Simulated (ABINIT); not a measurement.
Two runs on GaN (F-43m).

```xyz
2
Lattice="0.0000 2.2535 2.2535 2.2535 0.0000 2.2535 2.2535 2.2535 0.0000" Properties=species:S:1:pos:R:3 pbc="T T T"
Ga    0.0000    0.0000    0.0000
N     3.3803    3.3803    3.3803
```

The cell and positions are those that the Materials Project relaxed with its own functionals (PBE, PBE+U or r2SCAN), kept fixed. This is not the form that GaN usually takes at ambient conditions.

The first (ABINIT, G0W0 on PBE, norm-conserving files, 6×6×6 mesh, 182 bands, screening to 261.2 eV, Godby-Needs plasmon pole) moved the gap on the mesh from 1.75 eV to 2.63 eV.

Q: What gap does the second give (ABINIT, evGW0 on PBE, norm-conserving files, 6×6×6 mesh, 182 bands, screening to 261.2 eV, Godby-Needs plasmon pole, carried to self-consistency)?

2.78 eV, that is +0.15 eV from the first. Updating the levels in G widens the gap a little.

The many-body steps are scalar-relativistic: spin-orbit coupling is not in them.

Measured cost of this study's runs, whether or not they are used above (ABINIT, PBE, GaN, 2 atoms, cutoff 45 Ha), all on 8 MPI ranks of AMD EPYC 7R43 (Zen 3), shared host:

| run | k-mesh | bands | screening cutoff | frequencies | runs | wall time |
| --- | --- | --- | --- | --- | --- | --- |
| SCF | 8×8×8 | – | – | – | 1 | 21 s |
| states at fixed density | 6×6×6 | 190 | – | – | 1 | 36 s |
| screening | 6×6×6 | 182 | 9.6 Ha | plasmon pole | 1 | 4.7 min |
| G0W0 self-energy | 6×6×6 | 182 | 9.6 Ha | plasmon pole | 1 | 18 s |
| evGW0 self-energy, one cycle | 6×6×6 | 182 | 9.6 Ha | plasmon pole | 3 | 16 to 19 min each |

Each time is that of one step. Some steps read the files of earlier runs, which need not all be listed here.

[Paths, hosts, dates, memory and timing lines, banners, echoed tables and standing remarks are left out of the program output.]

[Logs are printed without paths, hosts, clocks, repeated set-up lines and the standing remarks that a program may print on its own settings, such as how far it seeks lower states.]

[Runs of the session that timed out or met a known fault of the program may be left out.]

[Hosts, paths, dates, database ids (printed as entryN), source tags and the programs' standing remarks are cut or masked in the printed files.]

[G0W0 gaps are taken among the corrected bands and points alone; a level outside them can change the order at an edge.]

[Where the unnamed code stands beside ABINIT at settings called matched, ABINIT's density can come from a denser mesh and the files from another edition; pairs whose starting gaps differed by over 0.03 eV were left out, so agreement reads better than it is.]
